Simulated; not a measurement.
# Collinear magnetic orders of hypothetical GdSn2Pd2, part 2 of 2

Aim: find out whether hypothetical GdSn2Pd2 carries moments, and which collinear order costs least.

Plane-wave spin-polarised DFT; first run at PBE with U = 6 eV on Gd f; each input names its own settings.

So far, largest site moment (μB): step 4 (run 1 (ferro +)) 7.18.

### 5. Order 2, typed as antiferro q=(0,0,1/2) +−

Level of this step: PBE with U = 6 eV on Gd f; plane-wave spin-polarised DFT, collinear, default PAW files, self-consistent single point.

Wavevectors q are in fractions of the reciprocal vectors of the first cell as typed.

Now an order with opposed moments, at the same cutoff and smearing.

The cell is doubled to 10 atoms to hold this order.

The input, input.yaml:

```yaml
crystal:
  lattice:
    - [-2.27876923, 2.27876923, 5.45176471]
    - [2.27876923, -2.27876923, 5.45176471]
    - [4.55753846, 4.55753846, -10.90352942]
  atoms:
    - { symbol: Gd, position: [0.0, 0.0, 0.0], spin: 7.0 }
    - { symbol: Gd, position: [0.0, 0.0, 0.5], spin: -7.0 }
    - { symbol: Sn, position: [0.62757033, 0.62757033, 0.0] }
    - { symbol: Sn, position: [0.62757033, 0.62757033, 0.5] }
    - { symbol: Sn, position: [0.37242967, 0.37242967, 0.0] }
    - { symbol: Sn, position: [0.37242967, 0.37242967, 0.5] }
    - { symbol: Pd, position: [0.25, 0.75, 0.25] }
    - { symbol: Pd, position: [0.25, 0.75, 0.75] }
    - { symbol: Pd, position: [0.75, 0.25, 0.25] }
    - { symbol: Pd, position: [0.75, 0.25, 0.75] }
magnetization:
  spin_polarized: true
kpoints:
  mp_grid: { grid: [10, 10, 5] }
hamiltonian:
  xc: pbe
  hubbard: { sites: [{ species: Gd, l: f, u_eff: 6.0 }] }
scf:
  occupations: { method: fermi_dirac, width: 0.1 }
  lower_state_search: "off"
checkpoint:
  write: ground.run
  compress: false
  write_wavefunctions: false
  write_every: 100000
```

The run is started by

```console
$ dft run input.yaml --threads 2 --pin off --max-ram 5120MiB --backend cpu --events-out ev --progress --plain --runs-dir out
```

Numbers of over 12 decimals in the logs are rounded to 6 here.

What it wrote:

```text
[...]
Crystal: 10 atoms, lattice volume = 226.479 Å³
Basis set: ecut = 420 eV, 4421 PW (Γ)
Bands: 107, of which v1, the nominal top of the filled ones, is band 82 counted from 1 (81 counted from 0)
Symmetry: 8 space group operations
[...]
k-points: 93 of 500
[...]
Starting moments: Σ|m| = 14 μB on 2 of 10 sites
Starting magnetic order: antiferromagnet; a translation exchanges its spin sublattices: spin-degenerate at every k-point
[...]
SCF iter   1: F=—  HF=-70696.965185 eV  |F-HF|=—  |Δ(HF+E_count)|=         —  Δρ=3.74e-1 (↑3.74e-1 ↓3.74e-1)  dr2=1.86e3  dr2_m=4.76e1  M=0.000 μB ∫|m|=3.514 μB  β_m=0.30  ethr=3.10e-3  ⟨swp⟩=5.9  Hψ=36999  notcnv=0  defer=10
[...]
SCF iter  15: F=-70659.117151 eV  HF=-70659.117151 eV  |F-HF|=1.93e-8  |Δ(HF+E_count)|=   7.79e-9  Δρ=1.53e-6 (↑1.53e-6 ↓1.53e-6)  dr2=2.27e-8  dr2_m=2.73e-10  M=0.000 μB ∫|m|=14.795 μB  ethr=6.10e-11  ⟨swp⟩=12.5  Hψ=44181  notcnv=0
SCF 1 converged in 15 iterations: F = -70659.117151 eV  dr2 = 2.27e-8
[...]
SCF converged after 15 iterations
Magnetization: 0.0000 μB (82.0000 up, 82.0000 down)
Absolute magnetization: 14.8051 μB (∫|ρ↑−ρ↓|, with the PAW one-centre terms)
[...]
Per-site moments (μB) at R_I (Å): [(7.193216, 1.447891), (-7.193216, 1.447891), (-0.000597653, 1.089405), (0.000597653, 1.089405), (-0.000597653, 1.089405), (0.000597653, 1.089405), (-3.122544434956181e-16, 1.089405), (6.543191996177694e-17, 1.089405), (-4.565202818758802e-17, 1.089405), (-2.520834322703899e-16, 1.089405)]
Free energy (F): -70659.117151 eV
[...]
Internal energy: -70658.945123 eV  (E = F + TS)
E sigma→0 (E₀):  -70659.031137 eV
Entropy (-TS):   -0.172028 eV (-17.203 meV/atom)
Fermi energy:    14.049081 eV
[...]
Occupation matrices written to <dir>
```

Wall time 2.6 min (2 threads of Arm Neoverse V1, shared host); peak memory 3.2 GiB.

Site moment by atom:

| atom | site moment (μB) |
| --- | --- |
| Gd1 | 7.19 |
| Gd2 | -7.19 |
| Sn3 | 0.00 |
| Sn4 | 0.00 |
| Sn5 | 0.00 |
| Sn6 | 0.00 |
| Pd7 | 0.00 |
| Pd8 | 0.00 |
| Pd9 | 0.00 |
| Pd10 | 0.00 |

The run ends antiferromagnetic, with moments up to 7.19 μB, 0.482 meV an atom below the first run in free energy.

### 6. Order 3, typed as antiferro q=(0,1/2,0) +−

A self-consistent run from these starting moments shows which magnetic state they lead to.

This order needs a doubled cell of 10 atoms.

This run holds the same structure in another cell (b 6.333 → 12.666 Å, c 12.666 → 6.333 Å).

input.yaml, the sections that differ from step 5:

```yaml
crystal:
  lattice:
    - [-2.27876923, 2.27876923, 5.45176471]
    - [4.55753846, -4.55753846, 10.90352942]
    - [2.27876923, 2.27876923, -5.45176471]
  atoms:
    - { symbol: Gd, position: [0.0, 0.0, 0.0], spin: 7.0 }
    - { symbol: Gd, position: [0.0, 0.5, 0.0], spin: -7.0 }
    - { symbol: Sn, position: [0.62757033, 0.313785165, 0.0] }
    - { symbol: Sn, position: [0.62757033, 0.813785165, 0.0] }
    - { symbol: Sn, position: [0.37242967, 0.186214835, 0.0] }
    - { symbol: Sn, position: [0.37242967, 0.686214835, 0.0] }
    - { symbol: Pd, position: [0.25, 0.375, 0.5] }
    - { symbol: Pd, position: [0.25, 0.875, 0.5] }
    - { symbol: Pd, position: [0.75, 0.125, 0.5] }
    - { symbol: Pd, position: [0.75, 0.625, 0.5] }
kpoints:
  mp_grid: { grid: [10, 5, 10] }
# magnetization, hamiltonian, scf, checkpoint: as in step 5
```

What it wrote:

```text
[...]
Crystal: 10 atoms, lattice volume = 226.479 Å³
Basis set: ecut = 420 eV, 4413 PW (Γ)
Bands: 107, of which v1, the nominal top of the filled ones, is band 82 counted from 1 (81 counted from 0)
Symmetry: 4 space group operations
[...]
k-points: 141 of 500
[...]
Starting moments: Σ|m| = 14 μB on 2 of 10 sites
[...]
Free energy (F): -70659.121793 eV
[...]
Internal energy: -70658.950522 eV  (E = F + TS)
E sigma→0 (E₀):  -70659.036158 eV
Entropy (-TS):   -0.171271 eV (-17.127 meV/atom)
Fermi energy:    14.041061 eV
[...]
Occupation matrices written to <dir>
[key lines of the parts left out:]
SCF converged after 17 iterations
Magnetization: 0.0000 μB (82.0000 up, 82.0000 down)
```

The job ended after 5.3 min (2 threads; peak memory 4.1 GiB).

Site moment by atom:

```
atom  site moment (μB)
 Gd1              7.20
 Gd2             -7.20
 Sn3              0.00
 Sn4              0.00
 Sn5              0.00
 Sn6              0.00
 Pd7              0.00
 Pd8              0.00
 Pd9              0.00
Pd10              0.00
```

The run ends antiferromagnetic, with moments up to 7.20 μB, 0.946 meV an atom below the first run in free energy.

### 7. Order 4, typed as antiferro q=(1/2,1/2,1/2) +−

The cell is doubled to 10 atoms to hold this order.

This run holds the same structure in another cell (a 6.333 → 12.666 Å, b 12.666 → 10.904 Å, c 6.333 → 4.558 Å, α 137.8 → 90.0°, β 137.8 → 68.9°, γ 61.2 → 30.6°).

input.yaml, the sections that differ from step 6:

```yaml
crystal:
  lattice:
    - [-4.55753846, 4.55753846, 10.90352942]
    - [0.0, 0.0, 10.90352942]
    - [0.0, 4.55753846, 0.0]
  atoms:
    - { symbol: Gd, position: [0.0, 0.0, 0.0], spin: 7.0 }
    - { symbol: Gd, position: [0.5, 0.0, 0.0], spin: -7.0 }
    - { symbol: Sn, position: [0.0, 0.62757033, 0.0] }
    - { symbol: Sn, position: [0.5, 0.62757033, 0.0] }
    - { symbol: Sn, position: [0.0, 0.37242967, 0.0] }
    - { symbol: Sn, position: [0.5, 0.37242967, 0.0] }
    - { symbol: Pd, position: [0.5, 0.75, 0.5] }
    - { symbol: Pd, position: [0.0, 0.75, 0.5] }
    - { symbol: Pd, position: [0.0, 0.25, 0.5] }
    - { symbol: Pd, position: [0.5, 0.25, 0.5] }
kpoints:
  mp_grid: { grid: [5, 10, 10] }
# magnetization, hamiltonian, scf, checkpoint: as in step 6
```

What it wrote:

```text
[...]
Crystal: 10 atoms, lattice volume = 226.479 Å³
Basis set: ecut = 420 eV, 4397 PW (Γ)
Bands: 107, of which v1, the nominal top of the filled ones, is band 82 counted from 1 (81 counted from 0)
Symmetry: 16 space group operations
[...]
k-points: 63 of 500
[...]
Starting moments: Σ|m| = 14 μB on 2 of 10 sites
[...]
Free energy (F): -70659.119122 eV
[...]
Internal energy: -70658.946060 eV  (E = F + TS)
E sigma→0 (E₀):  -70659.032591 eV
Entropy (-TS):   -0.173062 eV (-17.306 meV/atom)
Fermi energy:    14.045695 eV
[...]
Occupation matrices written to <dir>
[key lines of the parts left out:]
SCF converged after 15 iterations
Magnetization: 0.0000 μB (82.0000 up, 82.0000 down)
```

Run time: 2.3 min. Hardware: 2 threads; peak memory 2.4 GiB; 4.5 min of CPU time.

The run ends antiferromagnetic, with moments up to 7.20 μB, 0.679 meV an atom below the first run in free energy.

### 8. The states side by side

Lowest of the starts tried; no proof of the ground state. Ranking, by row:

| typed order | final state | order kept | energy over the lowest (meV an atom) | energy (meV a magnetic atom) | largest moment (μB) | net moment (μB a cell) | atoms |
| --- | --- | --- | --- | --- | --- | --- | --- |
| antiferro q=(0,1/2,0) +- | antiferromagnetic | yes | 0 | 0 | 7.201 | 0 | 10 |
| antiferro q=(1/2,1/2,1/2) +- | antiferromagnetic | yes | 0.267 | 1.336 | 7.197 | 0 | 10 |
| antiferro q=(0,0,1/2) +- | antiferromagnetic | yes | 0.464 | 2.321 | 7.193 | 0 | 10 |
| ferro + | ferromagnetic | yes | 0.946 | 4.729 | 7.184 | 7.289 | 5 |

### 9. Summary of results

* lowest state found: antiferromagnetic (typed antiferro q=(0,1/2,0) +−)
* largest site moment in that state: 7.20 μB
* net moment a cell in that state: 0 μB
* next state: antiferromagnetic, 1.34 meV a magnetic atom higher

**Reading.** Of the runs that finished, the antiferromagnetic state from the start «antiferro q=(0,1/2,0) +−» lies lowest, with moments up to 7.20 μB, 1.3 meV a magnetic atom below the next, another antiferromagnetic state. The two lowest states lie so close that the mesh, the functional or spin–orbit coupling could swap them. The moments on Gd change by no more than 1 % between the orders, so they keep their size. These are free energies at a smearing of 0.1 eV. Over both relaxations the volume changed by +14.0 %. The shortest Gd–Gd distance went from 4.37 to 4.56 Å.

**Limits.** Only free energies at a smearing of 0.1 eV are compared; with states at the Fermi level the differences shift at zero width. Only the starts of this study were tried, which is no proof of the ground state: further patterns and wavevectors are not in the ranking. The program's own search for lower states was off in the run that this rests on. The 4f shell is half filled, so it carries no orbital moment to first order.

[Logs and program files are shortened in this print: banners, set-up blocks, solver, clock and traceback lines can be left out without a mark of their own.]

[Logs are printed without paths, hosts, clocks, repeated set-up lines and the standing remarks that a program may print on its own settings, such as how far it seeks lower states.]

[Hosts, paths, dates, database ids (printed as entryN), source tags and the programs' standing remarks are cut or masked in the printed files.]

[Where a cell is said to come from a database of computed structures, the database is the Materials Project.]
